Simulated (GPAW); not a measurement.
An input for GPAW 26.7.0 (H (Cmce)):

```python
import json
import numpy as np
from gpaw.mpi import world
from gpaw.response.g0w0 import G0W0

gw = G0W0('full.gpw',
    filename='gw',
    kpts=[0, 16],
    bands=(0, 4),
    ecut=64,
    nbands=64,
    integrate_gamma='1BZ',
    ppa=True)
gw.calculate()
res = {mode: {k: v for k, v in r.items() if k != 'sigma_eskwn'}
       for mode, r in gw.all_results.items()}

if world.rank == 0:
    with open('result.json', 'w') as f:
        json.dump(res, f, default=lambda x: x.tolist())
```

```sh
mpirun -n 4 gpaw python run.py
```

The stored states that it reads are on a 4×4×4 mesh. It takes space group Cmce (No. 64, orthorhombic). Conventional cell: a = 5.247 Å, b = 5.134 Å, c = 4.142 Å, α = 90.00°, β = 90.00°, γ = 90.00°. Nearest to H lie 1 H at 0.74 Å.

Q: Estimate wall time and host memory on 4 MPI ranks of Arm Neoverse V1, shared host.

It took 9.2 min; on shared hardware allow 4.6 min to 18 min. Peak host memory was 0.87 GiB.

The screening grows as filled bands × empty bands × pairs of k points, times the square of the screening basis for the matrix.

[Paths, hosts, dates, memory and timing lines, banners, echoed tables and standing remarks are left out of the program output.]

[Logs are printed without paths, hosts, clocks, repeated set-up lines and the standing remarks that a program may print on its own settings, such as how far it seeks lower states.]

[Runs of the session that timed out or met a known fault of the program may be left out.]

[Hosts, paths, dates, database ids (printed as entryN), source tags and the programs' standing remarks are cut or masked in the printed files.]
